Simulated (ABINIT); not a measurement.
## Diamond (Fd-3m, 2 atoms a cell): one start, several treatments of the self-energy

How much does the gap of Diamond (Fd-3m, 2 atoms a cell) depend on the approximation to the self-energy?

Program: ABINIT 10.8.3. Level of theory: PBE and many-body steps on it, plane waves. Results are calculated unless marked as measured.

**The experiments to reproduce.**

- Gap 5.47 eV: experimental band gap used as input; bulk crystal (quoted in “Enhanced Electron Emission Performance and Air‐Surface Stability in ScO‐Terminated Diamond for Thermionic Energy Converters”, 2024, pmc:11600692).

- Gap 5.5 eV: band gap, experimental literature value; bulk crystal (quoted in “Fermi level pinning by defects can explain the large reported carbon 1s binding energy variations in diamond”, 2019, arxiv:1902.02958).

This is a report of a sequence of runs, with most program output left out.

## Step 1: Starting point

It takes space group Fd-3m (No. 227, cubic). Conventional cell: a = 3.567 Å, b = 3.567 Å, c = 3.567 Å, α = 90.00°, β = 90.00°, γ = 90.00°. C has 4 C at 1.54 Å nearest.

The cell and positions come from the Crystallography Open Database and are kept as given unless a step says otherwise.

## Step 2: Empty states on the mesh, 8×8×8 mesh, 107 bands

This step: ABINIT 10.8.3; DFT, PBE, plane waves, norm-conserving pseudopotentials.

The sums over transitions need many empty states on a uniform mesh; this step solves for them.

The input, run.abi:

```
acell 3*1.0 Angstrom
rprim 
  -0.000000000000 1.783370000000 1.783370000000
  1.783370000000 0.000000000000 1.783370000000
  1.783370000000 1.783370000000 0.000000000000
ntypat 1
znucl 6
natom 2
typat 1 1
xred 
  -0.000000000000 0.000000000000 -0.000000000000
  0.250000000000 0.250000000000 0.250000000000
pp_dirpath "pseudos"
pseudos "C.upf"
ecut 37
ngkpt 8 8 8
nshiftk 1
shiftk 0 0 0
kptopt 1
chksymbreak 0
irdden 1
istwfk *1
nband 107
prtvol 0
optdriver 6
gwr_task "HDIAGO"
paral_kgb 0
occopt 1
indata_prefix "in"
outdata_prefix "out"
tmpdata_prefix "tmp"
```

Launch:

```sh
$ OMP_NUM_THREADS=1 mpirun -n 4 abinit run.abi > log
```

Elapsed: 5.7 s, on 4 MPI ranks of Intel Xeon 6975P-C (Granite Rapids), shared host; peak memory 0.36 GiB.

This step gave:

* gap: 4.190 eV
* k of the valence top: 0, 0, 0
* k of the conduction bottom: 0.375, 0.375, 0
* least direct gap: 5.626 eV
* k points computed: 29
* lowest point of the top converged band, above the valence top: 212.9731 eV

On this mesh the gap is 4.190 eV.

The density comes from a self-consistent run that is not shown.

## Step 3: Screening, 8×8×8 mesh, 99 bands, screening to 304.8 eV

The RPA dielectric matrix is built and inverted for each q.

This step: RPA screening on PBE, plane waves, norm-conserving pseudopotentials.

Changes to run.abi since step 2:

```diff
@@ -20,10 +20,11 @@
 chksymbreak 0
-irdden 1
 istwfk *1
-nband 107
-prtvol 0
-optdriver 6
-gwr_task "HDIAGO"
-paral_kgb 0
 occopt 1
+irdwfk 1
+optdriver 3
+nband 99
+ecuteps 11.2
+inclvkb 2
+awtr 1
+symchi 1
 indata_prefix "in"
```

Elapsed: 64 s, on 4 MPI ranks; peak memory 0.86 GiB; 4.2 min of CPU time.

This step gave:

| Quantity | Value |
| --- | --- |
| ε∞ with local fields, on this mesh, along the program's q direction | 5.515 |
| the same without local fields | 5.949 |
| plasma frequency | 31.18 eV |
| plane waves in the screening matrix | 137 |

Local fields lower ε∞ by 7 %.

## Step 4: G0W0, Godby-Needs plasmon pole

The self-energy is evaluated for the states that the input lists, and the levels follow from it, in one-shot runs by the linearised quasiparticle equation.

This step: G0W0 on PBE, plane waves, norm-conserving pseudopotentials.

Changes to run.abi since step 3:

```diff
@@ -23,8 +23,17 @@
 irdwfk 1
-optdriver 3
+optdriver 4
 nband 99
+gwcalctyp 0
+ecutsigx 37
+symsigma 1
+nkptgw 2
+kptgw 
+  0.0000000000 0.0000000000 0.0000000000
+  0.3750000000 0.3750000000 0.0000000000
+bdgw 
+  2 7
+  3 6
 ecuteps 11.2
-inclvkb 2
-awtr 1
-symchi 1
+irdscr 1
+ppmodel 1
 indata_prefix "in"
```

Run time: 13 s. Hardware: 4 MPI ranks; peak memory 0.86 GiB.

Numbers from this step:

- G0W0 gap on the points computed: 5.501 eV
- starting gap on the mesh: 4.190 eV
- k of the valence top: 0, 0, 0
- k of the conduction bottom: 0.375, 0.375, 0
- Z at the valence top: 0.831
- Z at the conduction bottom: 0.841
- least direct G0W0 gap on the computed points: 7.416 eV

The gap on the mesh goes from 4.19 eV to 5.50 eV, a correction of +1.31 eV.

## Step 5: G0W0, Hybertsen-Louie plasmon pole

Changes to run.abi since step 4:

```diff
@@ -37,3 +37,3 @@
 irdscr 1
-ppmodel 1
+ppmodel 2
 indata_prefix "in"
```

Wall time 13 s (4 MPI ranks); peak memory 0.85 GiB; 51 s of CPU time.

Numbers from this step:

```yaml
g0w0_gap_on_the_points_computed: 5.575 eV
starting_gap_on_the_mesh: 4.190 eV
k_of_the_valence_top: 0, 0, 0
k_of_the_conduction_bottom: 0.375, 0.375, 0
z_at_the_valence_top: 0.849
z_at_the_conduction_bottom: 0.858
least_direct_g0w0_gap_on_the_computed_points: 7.492 eV
```

Against G0W0 in ABINIT (8×8×8 mesh, 99 bands, screening to 304.8 eV, Godby-Needs plasmon pole), the gap moves by +0.074 eV.

## Step 6: G0W0, von der Linden-Horsch plasmon pole

Changes to run.abi since step 5:

```diff
@@ -37,3 +37,3 @@
 irdscr 1
-ppmodel 2
+ppmodel 3
 indata_prefix "in"
```

The job ended after 6.7 s (4 MPI ranks; peak memory 0.82 GiB; 26 s of CPU time).

This step gave:

* G0W0 gap on the points computed: 5.549 eV
* starting gap on the mesh: 4.190 eV
* k of the valence top: 0, 0, 0
* k of the conduction bottom: 0.375, 0.375, 0
* least direct G0W0 gap on the computed points: 7.5 eV

Against G0W0 in ABINIT (8×8×8 mesh, 99 bands, screening to 304.8 eV, Godby-Needs plasmon pole), the gap moves by +0.048 eV.

## Step 7: G0W0, Engel-Farid plasmon pole

Changes to run.abi since step 6:

```diff
@@ -37,3 +37,3 @@
 irdscr 1
-ppmodel 3
+ppmodel 4
 indata_prefix "in"
```

Wall time 6.5 s (4 MPI ranks); peak memory 0.82 GiB.

This step gave:

```
G0W0 gap on the points computed              : 5.616 eV
starting gap on the mesh                     : 4.190 eV
k of the valence top                         : 0, 0, 0
k of the conduction bottom                   : 0.375, 0.375, 0
least direct G0W0 gap on the computed points : 7.526 eV
```

Against G0W0 in ABINIT (8×8×8 mesh, 99 bands, screening to 304.8 eV, Godby-Needs plasmon pole), the gap moves by +0.115 eV.

## Step 8: One-shot Hartree-Fock

This step: one-shot Hartree-Fock on PBE, plane waves, norm-conserving pseudopotentials.

Changes to run.abi since step 7:

```diff
@@ -24,4 +24,4 @@
 optdriver 4
-nband 99
-gwcalctyp 0
+nband 8
+gwcalctyp 5
 ecutsigx 37
@@ -35,5 +35,4 @@
   3 6
-ecuteps 11.2
-irdscr 1
-ppmodel 4
+ixc_sigma 40
+fftgw 31
 indata_prefix "in"
```

The job ended after 2.4 s (4 MPI ranks; peak memory 0.16 GiB).

This step gave:

| Quantity | Value |
| --- | --- |
| quasiparticle gap on the points computed | 11.94 eV |
| starting gap on the mesh | 4.190 eV |
| k of the valence top | 0, 0, 0 |
| k of the conduction bottom | 0.375, 0.375, 0 |
| least direct quasiparticle gap on the computed points | 14.06 eV |

Against G0W0 in ABINIT (8×8×8 mesh, 99 bands, screening to 304.8 eV, Godby-Needs plasmon pole), the gap moves by +6.441 eV.

## Step 9: Screening, 8×8×8 mesh, 99 bands, screening to 304.8 eV

This step: RPA screening on PBE, plane waves, norm-conserving pseudopotentials.

Changes to run.abi since step 8:

```diff
@@ -23,16 +23,14 @@
 irdwfk 1
-optdriver 4
-nband 8
-gwcalctyp 5
-ecutsigx 37
-symsigma 1
-nkptgw 2
-kptgw 
-  0.0000000000 0.0000000000 0.0000000000
-  0.3750000000 0.3750000000 0.0000000000
-bdgw 
-  2 7
-  3 6
-ixc_sigma 40
-fftgw 31
+optdriver 3
+nband 99
+ecuteps 11.2
+inclvkb 2
+awtr 1
+symchi 1
+gwcalctyp 2
+nfreqre 16
+freqremax 40 eV
+nfreqim 8
+spmeth 1
+nomegasf 120
 indata_prefix "in"
```

The job ended after 2.9 min (4 MPI ranks; peak memory 0.95 GiB).

Numbers from this step:

| Item | Value |
| --- | --- |
| ε∞ with local fields, on this mesh, along the program's q direction | 5.576 |
| the same without local fields | 6.019 |
| plasma frequency | 31.18 eV |
| plane waves in the screening matrix | 137 |

## Step 10: G0W0, contour deformation

This step: G0W0 on PBE, plane waves, norm-conserving pseudopotentials.

Changes to run.abi since step 9:

```diff
@@ -23,14 +23,16 @@
 irdwfk 1
-optdriver 3
+optdriver 4
 nband 99
+gwcalctyp 2
+ecutsigx 37
+symsigma 1
+nkptgw 2
+kptgw 
+  0.0000000000 0.0000000000 0.0000000000
+  0.3750000000 0.3750000000 0.0000000000
+bdgw 
+  2 7
+  3 6
 ecuteps 11.2
-inclvkb 2
-awtr 1
-symchi 1
-gwcalctyp 2
-nfreqre 16
-freqremax 40 eV
-nfreqim 8
-spmeth 1
-nomegasf 120
+irdscr 1
 indata_prefix "in"
```

The job ended after 7.3 s (4 MPI ranks; peak memory 1.1 GiB; 28 s of CPU time).

This step gave:

```
G0W0 gap on the points computed              : 5.524 eV
starting gap on the mesh                     : 4.190 eV
k of the valence top                         : 0, 0, 0
k of the conduction bottom                   : 0.375, 0.375, 0
least direct G0W0 gap on the computed points : 7.425 eV
```

Against G0W0 in ABINIT (8×8×8 mesh, 99 bands, screening to 304.8 eV, Godby-Needs plasmon pole), the gap moves by +0.023 eV.

## Step 11: Screening, 8×8×8 mesh, 99 bands, screening to 304.8 eV

This step: RPA screening on PBE, plane waves, norm-conserving pseudopotentials.

Changes to run.abi since step 10:

```diff
@@ -23,16 +23,11 @@
 irdwfk 1
-optdriver 4
+optdriver 3
 nband 99
-gwcalctyp 2
-ecutsigx 37
-symsigma 1
-nkptgw 2
-kptgw 
-  0.0000000000 0.0000000000 0.0000000000
-  0.3750000000 0.3750000000 0.0000000000
-bdgw 
-  2 7
-  3 6
 ecuteps 11.2
-irdscr 1
+inclvkb 2
+awtr 1
+symchi 1
+gwcalctyp 1
+nfreqre 0
+nfreqim 16
 indata_prefix "in"
```

Run time: 3.4 min. Hardware: 4 MPI ranks; peak memory 0.88 GiB; 14 min of CPU time.

This step gave:

* ε∞ with local fields, on this mesh, along the program's q direction: 5.515
* the same without local fields: 5.949
* plasma frequency: 31.18 eV
* plane waves in the screening matrix: 137

## Step 12: G0W0, analytic continuation

This step: G0W0 on PBE, plane waves, norm-conserving pseudopotentials.

Changes to run.abi since step 11:

```diff
@@ -23,11 +23,18 @@
 irdwfk 1
-optdriver 3
+optdriver 4
 nband 99
+gwcalctyp 1
+ecutsigx 37
+symsigma 1
+nkptgw 2
+kptgw 
+  0.0000000000 0.0000000000 0.0000000000
+  0.3750000000 0.3750000000 0.0000000000
+bdgw 
+  2 7
+  3 6
 ecuteps 11.2
-inclvkb 2
-awtr 1
-symchi 1
-gwcalctyp 1
-nfreqre 0
-nfreqim 16
+irdscr 1
+nomegasi 12
+omegasimax 25 eV
 indata_prefix "in"
```

Wall time 14 s (4 MPI ranks); peak memory 1 GiB; 55 s of CPU time.

This step gave:

```
G0W0 gap on the points computed              : 5.545 eV
starting gap on the mesh                     : 4.190 eV
k of the valence top                         : 0, 0, 0
k of the conduction bottom                   : 0.375, 0.375, 0
least direct G0W0 gap on the computed points : 7.449 eV
```

Against G0W0 in ABINIT (8×8×8 mesh, 99 bands, screening to 304.8 eV, Godby-Needs plasmon pole), the gap moves by +0.044 eV.

## Step 13: The runs together

Times are wall times on 4 MPI ranks of Intel Xeon 6975P-C (Granite Rapids), shared host, good to a factor of about two. A run's time includes the screening step that it read.

```
                                     run   mesh  bands  screening cutoff (eV)  DFT gap (eV)  gap on the mesh (eV)  direct (eV)  ε∞ used     time
          G0W0, Godby-Needs plasmon pole  8×8×8     99                  304.8         4.190                 5.501        7.416     5.52     77 s
      G0W0, Hybertsen-Louie plasmon pole  8×8×8     99                  304.8         4.190                 5.575        7.492     5.52     77 s
G0W0, von der Linden-Horsch plasmon pole  8×8×8     99                  304.8         4.190                 5.549        7.500     5.52     70 s
          G0W0, Engel-Farid plasmon pole  8×8×8     99                  304.8         4.190                 5.616        7.526     5.52     70 s
                   one-shot Hartree-Fock  8×8×8      -                      -         4.190                11.942       14.060        -    2.4 s
               G0W0, contour deformation  8×8×8     99                  304.8         4.190                 5.524        7.425     5.58    3 min
             G0W0, analytic continuation  8×8×8     99                  304.8         4.190                 5.545        7.449     5.52  3.6 min
```

## Step 14: What came out

| Item | Value |
| --- | --- |
| G0W0, Godby-Needs plasmon pole | 5.501 eV |
| G0W0, Hybertsen-Louie plasmon pole | 5.575 eV |
| G0W0, von der Linden-Horsch plasmon pole | 5.549 eV |
| G0W0, Engel-Farid plasmon pole | 5.616 eV |
| one-shot Hartree-Fock | 11.942 eV |
| G0W0, contour deformation | 5.524 eV |
| G0W0, analytic continuation | 5.545 eV |
| known limits | not at the basis limit |

In words: G0W0, Hybertsen-Louie plasmon pole: +0.074 eV against G0W0, Godby-Needs plasmon pole. G0W0, von der Linden-Horsch plasmon pole: +0.048 eV against G0W0, Godby-Needs plasmon pole. G0W0, Engel-Farid plasmon pole: +0.115 eV against G0W0, Godby-Needs plasmon pole. One-shot Hartree-Fock: +6.441 eV against G0W0, Godby-Needs plasmon pole. G0W0, contour deformation: +0.023 eV against G0W0, Godby-Needs plasmon pole. G0W0, analytic continuation: +0.044 eV against G0W0, Godby-Needs plasmon pole. Bare exchange alone opens the gap to 11.94 eV; against G0W0, correlation takes back 6.44 eV. Against experiment, by G0W0, Godby-Needs plasmon pole: the gap of 5.50 eV lies +0.03 eV from the measured 5.47 eV (kind not stated, quoted 2024); the gap of 5.50 eV lies +0.001 eV from the measured 5.5 eV (kind not stated, quoted 2019). These are gaps on the mesh, at modest bands and cutoff. The calculation has static nuclei and no excitons; a measured gap holds zero-point and thermal motion, which mostly lowers it. Bands and cutoff are finite, so the gap is not at the basis limit. The miss can reach some tenths of an eV and take either sign; the mesh is an error of its own. In the G0W0 runs levels were corrected at 2 k points alone, so a gap called «on the mesh» is the least over those, and an edge elsewhere would be missed.

[Paths, hosts, dates, memory and timing lines, banners, echoed tables and standing remarks are left out of the program output.]

[Logs are printed without paths, hosts, clocks, repeated set-up lines and the standing remarks that a program may print on its own settings, such as how far it seeks lower states.]

[Runs of the session that timed out or met a known fault of the program may be left out.]

[Hosts, paths, dates, database ids (printed as entryN), source tags and the programs' standing remarks are cut or masked in the printed files.]

[G0W0 gaps are taken among the corrected bands and points alone; a level outside them can change the order at an edge.]

[Where the unnamed code stands beside ABINIT at settings called matched, ABINIT's density can come from a denser mesh and the files from another edition; pairs whose starting gaps differed by over 0.03 eV were left out, so agreement reads better than it is.]
